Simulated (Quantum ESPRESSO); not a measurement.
# Bands by layer and vacuum level of the (100) face of wurtzite ZnO (28-atom slab), part 4 of 5

Aim: the bands that angle-resolved photoemission would see on the (100) face of wurtzite ZnO (28-atom slab), and the vacuum level.

From the literature, measured:
- Work function, pristine mixed-terminated surface: 4.5 eV (laser photoelectron spectroscopy, secondary electron cutoff; hydrothermal single crystal, sputtered and annealed in UHV; Freshly annealed surface; illumination lowers the work function by a few 10 meV). “Local Aspects of Hydrogen-Induced Metallization of the ZnO(10\mathbf\overline10) Surface”, 2015, arxiv:1502.04869.
- Band energy, valence band maximum against Fermi level, without pump: -3.2 eV (photoelectron spectroscopy; n-type single crystal, Ar sputtered and annealed in ultrahigh vacuum; 100 K; referenced to the Fermi level of an n-doped sample, so it depends on doping and surface band bending; not the band gap). “Ultrafast generation and decay of a surface metal”, 2021, pmc:7881126.

Quantum ESPRESSO 7.5; DFT, PBEsol, plane waves, ultrasoft GBRV pseudopotentials, scalar-relativistic.

So far, gap on the k-mesh (eV): step 3 (self-consistent run) 0.692.

## Step 5: Projected DOS and spectra (continued)

Sums over each group's atoms; left-over states aren't shared out by site. Site centres, by row:

```csv
group,element,shell,occupied states,centre of occupied part (eV),centre up to the window's top (eV)
layer 1,Zn,4p,0.7972,-8.025,0.7656
layer 1,Zn,4s,0.5646,-6.318,-0.9589
layer 1,Zn,3d,9.95,-5.21,-5.188
layer 1,O,2p,4.966,-2.409,-1.927
layer 1,O,2s,1.653,-15.82,-13.62
layer 2,O,2s,1.645,-16.76,-14.01
layer 2,Zn,4s,0.5204,-6.478,-1.67
layer 2,Zn,4p,0.9185,-7.919,-2.648
layer 2,O,2p,4.945,-3.479,-2.851
layer 2,Zn,3d,9.962,-4.292,-4.282
layer 3,Zn,4s,0.5143,-6.677,-1.639
layer 3,Zn,4p,0.9318,-8.354,-2.081
layer 3,O,2s,1.641,-16.37,-13.66
layer 3,Zn,3d,9.966,-4.85,-4.836
layer 3,O,2p,4.94,-3.109,-2.621
middle,Zn,4s,1.024,-6.765,-1.942
middle,Zn,4p,1.863,-8.398,-2.603
middle,O,2p,9.882,-3.277,-2.793
middle,O,2s,3.266,-16.58,-13.66
middle,Zn,3d,19.93,-4.695,-4.685
other layers,Zn,4s,4.673,-6.651,-1.736
other layers,Zn,3d,89.66,-4.703,-4.692
other layers,O,2p,44.49,-3.188,-2.678
other layers,Zn,4p,8.237,-8.286,-2.049
other layers,O,2s,14.74,-16.49,-13.73
```

Table of broadened DOS, unweighted empty DOS by E, zero at the valence-band maximum; read off at these points:

E (eV), broadened DOS, unweighted empty DOS (states/eV/cell) and a bar:
```
    0.000       0.00 
    0.250       0.01 
    0.500       0.05 
    0.750       0.10 
    1.000       0.19 #
    1.250       0.41 #
    1.500       0.66 ##
    1.750       0.90 ###
    2.000       1.04 ###
    2.250       1.20 ####
    2.500       1.70 #####
    2.750       2.37 ########
    3.000       2.66 ########
    3.250       2.86 #########
    3.500       3.25 ##########
    3.750       3.59 ###########
    4.000       4.62 ###############
    4.250       5.85 ###################
    4.500       6.46 ####################
    4.750       6.47 #####################
    5.000       6.66 #####################
    5.250       8.14 ##########################
    5.500       9.41 ##############################
    5.531       9.47 ##############################
    5.750       9.15 #############################
    6.000       8.88 ############################
```

The spectra weight each projected shell by its atomic cross section (Dirac–Hartree–Slater) and angular factor, for unpolarised light with the analyser at 60° from the beam. Broadening, on top of any smearing of the DOS itself: a Gaussian of 0.2 eV and a Lorentzian of 0.1 eV plus 0 times the binding energy (full widths). Each atom is damped by exp[−depth/(λ cos θ)], θ = 0° from the normal, λ from the universal curve. Curves are cut 10 eV under the photon energy, above any shell that the free atom's threshold puts out of reach, or at the lower edge of the window: 11.2 eV at 21.2 eV, 20 eV at 40.8 eV, 20 eV at 1486.7 eV and 20 eV at 5414.7 eV. Dipole terms alone, which is rough above 3 keV; no background, satellites or final-state effects.

How the area divides among the shells (%):

```csv
shell,21.2 eV,40.8 eV,1486.7 eV,5414.7 eV
Zn 4s,0.0,0.2,1.7,10.9
Zn 4p,0.4,0.1,0.7,1.9
O 2s,0.0,4.4,12.3,30.3
Zn 3d,21.5,44.3,83.0,55.5
O 2p,78.0,51.0,2.3,1.5
```

Cross sections used, in Mb an electron:

```csv
shell,21.2 eV,40.8 eV,1486.7 eV,5414.7 eV
Zn 4s,0.018,0.047,4.0e-4,2.8e-5
Zn 4p,0.12,0.013,9.7e-5,2.9e-6
O 2s,-,0.40,9.4e-4,2.4e-5
Zn 3d,0.39,0.76,0.0011,8.0e-6
O 2p,2.7,1.6,6.3e-5,4.6e-7
```

## Step 6: Bands by layer

The bands are solved at chosen points on the fixed potential, and their plane-wave coefficients give each state's share by layer.

The input, bands.in:

```
&control
  calculation = 'bands'
  prefix = 'pes'
  outdir = './tmp'
  pseudo_dir = './pp'
  verbosity = 'high'
/
&system
  ibrav = 0
  nat = 28
  ntyp = 2
  ecutwfc = 40.0
  ecutrho = 200.0
  occupations = 'smearing'
  nbnd = 202
  smearing = 'fd'
  degauss = 0.00147
/
&electrons
  conv_thr = 1.7e-07
  mixing_beta = 0.3
  electron_maxstep = 120
  mixing_mode = 'local-TF'
  diago_full_acc = .true.
/
ATOMIC_SPECIES
Zn 65.3800 zn_pbesol_v1.uspp.F.UPF
O 15.9990 o_pbesol_v1.2.uspp.F.UPF
CELL_PARAMETERS angstrom
 3.249307870 0.000000000 0.000000000
 0.000000000 5.205709640 0.000000000
 0.000000000 0.000000000 31.821891930
ATOMIC_POSITIONS crystal
Zn 0.250000000 -0.022523390 0.774838500
O 0.250000000 0.627435890 0.779391270
Zn 0.750000000 0.512782900 0.753047940
O 0.750000000 0.125787850 0.753118220
Zn 0.750000000 -0.001633630 0.691465460
O 0.750000000 0.619876220 0.691141410
Zn 0.250000000 0.502635980 0.662342810
O 0.250000000 0.119883620 0.662607060
O 0.250000000 0.620990000 0.603167350
Zn 0.250000000 0.000000000 0.603167350
Zn 0.750000000 0.500000000 0.573690960
O 0.750000000 0.120990000 0.573690960
Zn 0.750000000 0.000000000 0.514738190
O 0.750000000 0.620990000 0.514738190
Zn 0.250000000 0.500000000 0.485261810
O 0.250000000 0.120990000 0.485261810
Zn 0.250000000 0.000000000 0.426309040
O 0.250000000 0.620990000 0.426309040
Zn 0.750000000 0.500000000 0.396832650
O 0.750000000 0.120990000 0.396832650
Zn 0.750000000 0.002635980 0.337657190
O 0.750000000 0.619883620 0.337392940
Zn 0.250000000 0.498366370 0.308534540
O 0.250000000 0.119876220 0.308858590
Zn 0.250000000 0.012782900 0.246952060
O 0.250000000 0.625787850 0.246881780
Zn 0.750000000 0.477476610 0.225161500
O 0.750000000 0.127435890 0.220608730
K_POINTS crystal
36
 0.50000000 0.00000000 0.00000000 1
 0.45833333 0.00000000 0.00000000 1
 0.41666667 0.00000000 0.00000000 1
 0.37500000 0.00000000 0.00000000 1
 0.33333333 0.00000000 0.00000000 1
 0.29166667 0.00000000 0.00000000 1
 ! [... 28 more points ...]
 0.50000000 0.16666667 0.00000000 1
 0.50000000 0.08333333 0.00000000 1
```

Launch:

```console
$ OMP_NUM_THREADS=1 mpirun -n 4 pw.x -nk 4 -in bands.in > bands.out
```

Log:

```text
[banner, memory and clock lines left out]
Program PWSCF v.7.5 starts

          URL

     Atomic positions and unit cell read from directory:
     ./tmp/pes.save/

     Message from routine setup:
     using ibrav=0 with symmetry is DISCOURAGED, use correct ibrav instead

     G-vector sticks info

     bravais-lattice index     =            0
     lattice parameter (alat)  =       6.1403  a.u.
     unit-cell volume          =    3632.3978 (a.u.)^3
     number of atoms/cell      =           28
     number of atomic types    =            2
     number of electrons       =       364.00
     number of Kohn-Sham states=          202
     kinetic-energy cutoff     =      40.0000  Ry
     charge density cutoff     =     200.0000  Ry
     Exchange-correlation= SLA  PW   PSX  PSC
                           (   1   4  10   8   0   0   0)

     celldm(1)=   6.140302  celldm(2)=   0.000000  celldm(3)=   0.000000
     celldm(4)=   0.000000  celldm(5)=   0.000000  celldm(6)=   0.000000

     crystal axes: (cart. coord. in units of alat)
               a(1) = (   1.000000   0.000000   0.000000 )
               a(2) = (   0.000000   1.602098   0.000000 )
               a(3) = (   0.000000   0.000000   9.793437 )

     reciprocal axes: (cart. coord. in units 2 pi/alat)
               b(1) = (  1.000000  0.000000  0.000000 )
               b(2) = (  0.000000  0.624182  0.000000 )
               b(3) = (  0.000000  0.000000  0.102109 )

     PseudoPot. # 1 for Zn read from file:
     ./pp/zn_pbesol_v1.uspp.F.UPF
     Pseudo is Ultrasoft, Zval = 20.0
     Generated by new atomic code, or converted to UPF format
     Using radial grid of  943 points,  6 beta functions with:
                l(1) =   0
                l(2) =   0
                l(3) =   1
                l(4) =   1
                l(5) =   2
                l(6) =   2
     Q(r) pseudized with  8 coefficients,  rinner =    1.100   1.100   1.100
                                                       1.100   1.100

     PseudoPot. # 2 for O  read from file:
     ./pp/o_pbesol_v1.2.uspp.F.UPF
     Pseudo is Ultrasoft + core correction, Zval =  6.0
     Generated by new atomic code, or converted to UPF format
     Using radial grid of  737 points,  5 beta functions with:
                l(1) =   0
                l(2) =   0
                l(3) =   1
                l(4) =   1
                l(5) =   2
     Q(r) pseudized with  8 coefficients,  rinner =    0.900   0.900   0.900
                                                       0.900   0.900

     atomic species   valence    mass     pseudopotential
     Zn               20.00    65.38000     Zn( 1.00)
     O                 6.00    15.99900     O ( 1.00)

      4 Sym. Ops. (no inversion) found ( 3 have fractional translation)

                                    s                        frac. trans.

      isym =  1     identity

 cryst.   s( 1) = (     1          0          0      )
                  (     0          1          0      )
                  (     0          0          1      )

 cart.    s( 1) = (  1.0000000  0.0000000  0.0000000 )
                  (  0.0000000  1.0000000  0.0000000 )
                  (  0.0000000  0.0000000  1.0000000 )

      isym =  2     180 deg rotation - cart. axis [0,1,0]

 cryst.   s( 2) = (    -1          0          0      )    f =(  0.0000000 )
                  (     0          1          0      )       (  0.5000000 )
                  (     0          0         -1      )       (  0.0000000 )

 cart.    s( 2) = ( -1.0000000  0.0000000  0.0000000 )    f =(  0.0000000 )
                  (  0.0000000  1.0000000  0.0000000 )       (  0.8010490 )
                  (  0.0000000  0.0000000 -1.0000000 )       (  0.0000000 )

      isym =  3     inv. 180 deg rotation - cart. axis [0,0,1]

 cryst.   s( 3) = (     1          0          0      )    f =( -0.5000000 )
                  (     0          1          0      )       (  0.5000000 )
                  (     0          0         -1      )       (  0.0000000 )

 cart.    s( 3) = (  1.0000000  0.0000000  0.0000000 )    f =( -0.5000000 )
                  (  0.0000000  1.0000000  0.0000000 )       (  0.8010490 )
                  (  0.0000000  0.0000000 -1.0000000 )       (  0.0000000 )

      isym =  4     inv. 180 deg rotation - cart. axis [1,0,0]

 cryst.   s( 4) = (    -1          0          0      )    f =(  0.5000000 )
                  (     0          1          0      )       (  0.0000000 )
                  (     0          0          1      )       (  0.0000000 )

 cart.    s( 4) = ( -1.0000000  0.0000000  0.0000000 )    f =(  0.5000000 )
                  (  0.0000000  1.0000000  0.0000000 )       (  0.0000000 )
                  (  0.0000000  0.0000000  1.0000000 )       (  0.0000000 )

   Cartesian axes

     site n.     atom                  positions (alat units)
         1        Zn     tau(   1) = (   0.2500000  -0.0360847   7.5883320  )
         2        O      tau(   2) = (   0.2500000   1.0052138   7.6329193  )
         3        Zn     tau(   3) = (   0.7500000   0.8215285   7.3749276  )
         4        O      tau(   4) = (   0.7500000   0.2015245   7.3756158  )
         5        Zn     tau(   5) = (   0.7500000  -0.0026172   6.7718234  )
         6        O      tau(   6) = (   0.7500000   0.9931025   6.7686499  )
         7        Zn     tau(   7) = (   0.2500000   0.8052721   6.4866126  )
         8        O      tau(   8) = (   0.2500000   0.1920653   6.4892005  )
         9        O      tau(   9) = (   0.2500000   0.9948868   5.9070814  )
        10        Zn     tau(  10) = (   0.2500000   0.0000000   5.9070814  )
        11        Zn     tau(  11) = (   0.7500000   0.8010490   5.6184063  )
        12        O      tau(  12) = (   0.7500000   0.1938378   5.6184063  )
        13        Zn     tau(  13) = (   0.7500000   0.0000000   5.0410560  )
        14        O      tau(  14) = (   0.7500000   0.9948868   5.0410560  )
        15        Zn     tau(  15) = (   0.2500000   0.8010490   4.7523810  )
        16        O      tau(  16) = (   0.2500000   0.1938378   4.7523810  )
        17        Zn     tau(  17) = (   0.2500000   0.0000000   4.1750307  )
        18        O      tau(  18) = (   0.2500000   0.9948868   4.1750307  )
        19        Zn     tau(  19) = (   0.7500000   0.8010490   3.8863556  )
        20        O      tau(  20) = (   0.7500000   0.1938378   3.8863556  )
        21        Zn     tau(  21) = (   0.7500000   0.0042231   3.3068244  )
        22        O      tau(  22) = (   0.7500000   0.9931143   3.3042365  )
        23        Zn     tau(  23) = (   0.2500000   0.7984318   3.0216136  )
        24        O      tau(  24) = (   0.2500000   0.1920535   3.0247871  )
[...]
The potential is recalculated from file :
     ./tmp/pes.save/charge-density

     negative rho (up, down):  1.454E-03 0.000E+00
     Starting wfcs are  238 randomized atomic wfcs

     Band Structure Calculation
     Davidson diagonalization with overlap

     Computing kpt #:     1  of     9 on this pool

     Computing kpt #:     2  of     9 on this pool

     Computing kpt #:     3  of     9 on this pool

     Computing kpt #:     4  of     9 on this pool

     Computing kpt #:     5  of     9 on this pool

     Computing kpt #:     6  of     9 on this pool

     Computing kpt #:     7  of     9 on this pool

     Computing kpt #:     8  of     9 on this pool

     Computing kpt #:     9  of     9 on this pool

     ethr =  4.67E-11,  avg # of iterations = 53.0

     End of band structure calculation

          k = 0.5000 0.0000 0.0000 ( 15544 PWs)   bands (ev):

  -120.4820-120.4820-120.1176-120.1176-119.9793-119.9793-119.9505-119.9505
  -119.9332-119.9332-119.8522-119.8522-119.5464-119.5464 -74.9759 -74.9759
   -74.7660 -74.7660 -74.7512 -74.7512 -74.4888 -74.4888 -74.4689 -74.4689
   -74.4609 -74.4609 -74.3383 -74.3383 -74.3358 -74.3358 -74.3347 -74.3347
   -74.3088 -74.3088 -74.3075 -74.3075 -74.3069 -74.3069 -74.2922 -74.2922
   -74.2898 -74.2898 -74.2894 -74.2894 -74.2177 -74.2177 -74.2075 -74.2075
   -74.2036 -74.2036 -73.9332 -73.9332 -73.8981 -73.8981 -73.8780 -73.8780
   -14.2355 -14.2355 -14.1510 -14.1510 -14.1402 -14.1402 -13.9075 -13.9075
   -13.8964 -13.8964 -13.8202 -13.8202 -13.3144 -13.3144  -2.8693  -2.8693
    -2.8034  -2.8034  -2.7610  -2.7610  -2.6538  -2.6538  -2.5462  -2.5462
    -2.5267  -2.5267  -2.4665  -2.4665  -2.3318  -2.3318  -2.2583  -2.2583
    -2.2380  -2.2380  -2.1855  -2.1855  -2.1489  -2.1489  -2.1066  -2.1066
    -2.0421  -2.0421  -2.0096  -2.0096  -1.8859  -1.8859  -1.8430  -1.8430
    -1.8023  -1.8023  -1.7631  -1.7631  -1.6742  -1.6742  -1.6177  -1.6177
    -1.5416  -1.5416  -1.4827  -1.4827  -1.3985  -1.3985  -1.3826  -1.3826
    -1.3628  -1.3628  -1.3099  -1.3099  -1.2416  -1.2416  -1.2220  -1.2220
    -1.1238  -1.1238  -1.1021  -1.1021  -1.0236  -1.0236  -0.9369  -0.9369
    -0.8996  -0.8996  -0.8453  -0.8453  -0.7666  -0.7666  -0.7121  -0.7121
[...]
10.9941  10.9941

          k = 0.4583 0.0000 0.0000 ( 15538 PWs)   bands (ev):

  -120.4820-120.4820-120.1176-120.1176-119.9793-119.9793-119.9505-119.9505
  -119.9332-119.9332-119.8522-119.8522-119.5464-119.5464 -74.9759 -74.9759
[...]
10.9703  11.0100

          k = 0.4167 0.0000 0.0000 ( 15490 PWs)   bands (ev):

  -120.4820-120.4820-120.1176-120.1176-119.9793-119.9793-119.9505-119.9505
  -119.9332-119.9332-119.8522-119.8522-119.5464-119.5464 -74.9759 -74.9759
[...]
10.9452  10.9970

          k = 0.3750 0.0000 0.0000 ( 15496 PWs)   bands (ev):

  -120.4820-120.4820-120.1176-120.1176-119.9794-119.9793-119.9505-119.9505
  -119.9333-119.9333-119.8523-119.8523-119.5464-119.5464 -74.9759 -74.9759
[...]
10.9127  10.9627

          k = 0.3333 0.0000 0.0000 ( 15476 PWs)   bands (ev):

  -120.4820-120.4820-120.1176-120.1176-119.9794-119.9794-119.9505-119.9505
  -119.9333-119.9333-119.8523-119.8523-119.5464-119.5464 -74.9759 -74.9759
[...]
11.0111  11.0360

          k = 0.2917 0.0000 0.0000 ( 15498 PWs)   bands (ev):

  -120.4820-120.4820-120.1176-120.1176-119.9794-119.9794-119.9506-119.9505
  -119.9333-119.9333-119.8523-119.8523-119.5464-119.5464 -74.9759 -74.9759
[...]
11.1076  11.1983

          k = 0.2500 0.0000 0.0000 ( 15542 PWs)   bands (ev):

  -120.4820-120.4820-120.1176-120.1176-119.9794-119.9794-119.9506-119.9505
  -119.9333-119.9333-119.8523-119.8523-119.5464-119.5464 -74.9759 -74.9759
[...]
11.1510  11.2450

          k = 0.2083 0.0000 0.0000 ( 15516 PWs)   bands (ev):

  -120.4820-120.4820-120.1176-120.1176-119.9794-119.9794-119.9506-119.9505
  -119.9333-119.9333-119.8523-119.8523-119.5464-119.5464 -74.9759 -74.9759
[...]
11.1042  11.2630

          k = 0.1667 0.0000 0.0000 ( 15491 PWs)   bands (ev):

  -120.4820-120.4820-120.1176-120.1176-119.9794-119.9794-119.9506-119.9505
  -119.9333-119.9333-119.8523-119.8523-119.5464-119.5464 -74.9759 -74.9759
[...]
10.9727  11.2736

          k = 0.1250 0.0000 0.0000 ( 15513 PWs)   bands (ev):

  -120.4820-120.4820-120.1176-120.1176-119.9794-119.9794-119.9506-119.9505
  -119.9333-119.9333-119.8523-119.8523-119.5464-119.5464 -74.9759 -74.9759
[...]
10.7922  11.1596

          k = 0.0833 0.0000 0.0000 ( 15483 PWs)   bands (ev):

  -120.4820-120.4820-120.1176-120.1176-119.9794-119.9794-119.9506-119.9505
  -119.9333-119.9333-119.8523-119.8523-119.5464-119.5464 -74.9760 -74.9760
[...]
10.6669  10.9727

          k = 0.0417 0.0000 0.0000 ( 15505 PWs)   bands (ev):

  -120.4820-120.4820-120.1176-120.1176-119.9794-119.9794-119.9506-119.9505
  -119.9333-119.9333-119.8523-119.8523-119.5464-119.5464 -74.9760 -74.9760
[...]
10.6542  10.8316

          k = 0.0000 0.0000 0.0000 ( 15511 PWs)   bands (ev):

  -120.4820-120.4820-120.1176-120.1176-119.9794-119.9794-119.9506-119.9505
  -119.9333-119.9333-119.8523-119.8523-119.5464-119.5464 -74.9760 -74.9760
[...]
10.6478  10.7781

          k = 0.0000 0.0520 0.0000 ( 15501 PWs)   bands (ev):

  -120.4820-120.4820-120.1176-120.1176-119.9794-119.9794-119.9506-119.9505
  -119.9333-119.9333-119.8523-119.8523-119.5464-119.5464 -74.9760 -74.9760
[...]
10.5646  10.8856

          k = 0.0000 0.1040 0.0000 ( 15488 PWs)   bands (ev):

  -120.4820-120.4820-120.1176-120.1176-119.9794-119.9794-119.9506-119.9505
  -119.9333-119.9333-119.8523-119.8523-119.5464-119.5464 -74.9760 -74.9760
[...]
10.5354  11.0614

          k = 0.0000 0.1560 0.0000 ( 15534 PWs)   bands (ev):

  -120.4820-120.4820-120.1176-120.1176-119.9794-119.9794-119.9506-119.9505
  -119.9333-119.9333-119.8523-119.8523-119.5464-119.5464 -74.9760 -74.9760
[...]
10.6240  11.2410

          k = 0.0000 0.2081 0.0000 ( 15518 PWs)   bands (ev):

  -120.4820-120.4820-120.1176-120.1176-119.9794-119.9794-119.9506-119.9505
  -119.9333-119.9333-119.8523-119.8523-119.5464-119.5464 -74.9760 -74.9760
[...]
10.7805  10.8436

          k = 0.0000 0.2601 0.0000 ( 15508 PWs)   bands (ev):

  -120.4820-120.4820-120.1176-120.1176-119.9794-119.9794-119.9506-119.9505
  -119.9333-119.9333-119.8523-119.8523-119.5464-119.5464 -74.9760 -74.9760
[...]
10.3457  10.8170

          k = 0.0000 0.3121 0.0000 ( 15556 PWs)   bands (ev):

  -120.4820-120.4820-120.1176-120.1176-119.9794-119.9794-119.9506-119.9506
  -119.9333-119.9333-119.8523-119.8523-119.5464-119.5464 -74.9760 -74.9760
[...]
10.4955  10.4955

          k = 0.0417 0.3121 0.0000 ( 15528 PWs)   bands (ev):

  -120.4820-120.4820-120.1176-120.1176-119.9794-119.9794-119.9506-119.9506
  -119.9333-119.9333-119.8523-119.8523-119.5464-119.5464 -74.9760 -74.9760
[...]
10.5197  10.5197

          k = 0.0833 0.3121 0.0000 ( 15516 PWs)   bands (ev):

  -120.4820-120.4820-120.1176-120.1176-119.9794-119.9794-119.9506-119.9506
  -119.9333-119.9333-119.8523-119.8523-119.5464-119.5464 -74.9760 -74.9760
[...]
-1.0259  -1.0259  -0.8973  -0.8973  -0.4837  -0.4837  -0.1682  -0.1682
     0.2238   0.2238   0.5947   0.5947   0.8234   0.8234   0.8903   0.8903
     0.9680   0.9680   1.4485   1.4485   1.5876   1.5876   1.7423   1.7423
     1.8291   1.8291   1.8639   1.8639   1.9272   1.9272   1.9627   1.9627
     2.0871   2.0871   2.1810   2.1810   2.3169   2.3169   2.4858   2.4858
     2.5295   2.5295   2.8641   2.8641   2.9947   2.9947   6.5226   6.5226
     6.9220   6.9220   7.3189   7.3189   7.7558   7.7558   8.1867   8.1867
     8.5771   8.5771   8.8596   8.8596   9.2347   9.2347   9.9516   9.9516
    10.5921  10.5921

          k = 0.1250 0.3121 0.0000 ( 15494 PWs)   bands (ev):

[... further rows ...]
```

It took 14 min on 4 MPI ranks of Intel Xeon at 2.70GHz, shared host; 57 min of CPU time.

(Continued in part 5 of 5.)

[Logs are printed without paths, hosts, clocks, repeated set-up lines and the standing remarks that a program may print on its own settings, such as how far it seeks lower states.]

[Hosts, paths, dates, database ids (printed as entryN), source tags and the programs' standing remarks are cut or masked in the printed files.]

[Maps of the electrostatic potential energy from the unnamed code leave out the sawtooth potential of an applied field or a dipole correction, so their vacuum need not be flat; work functions include it.]
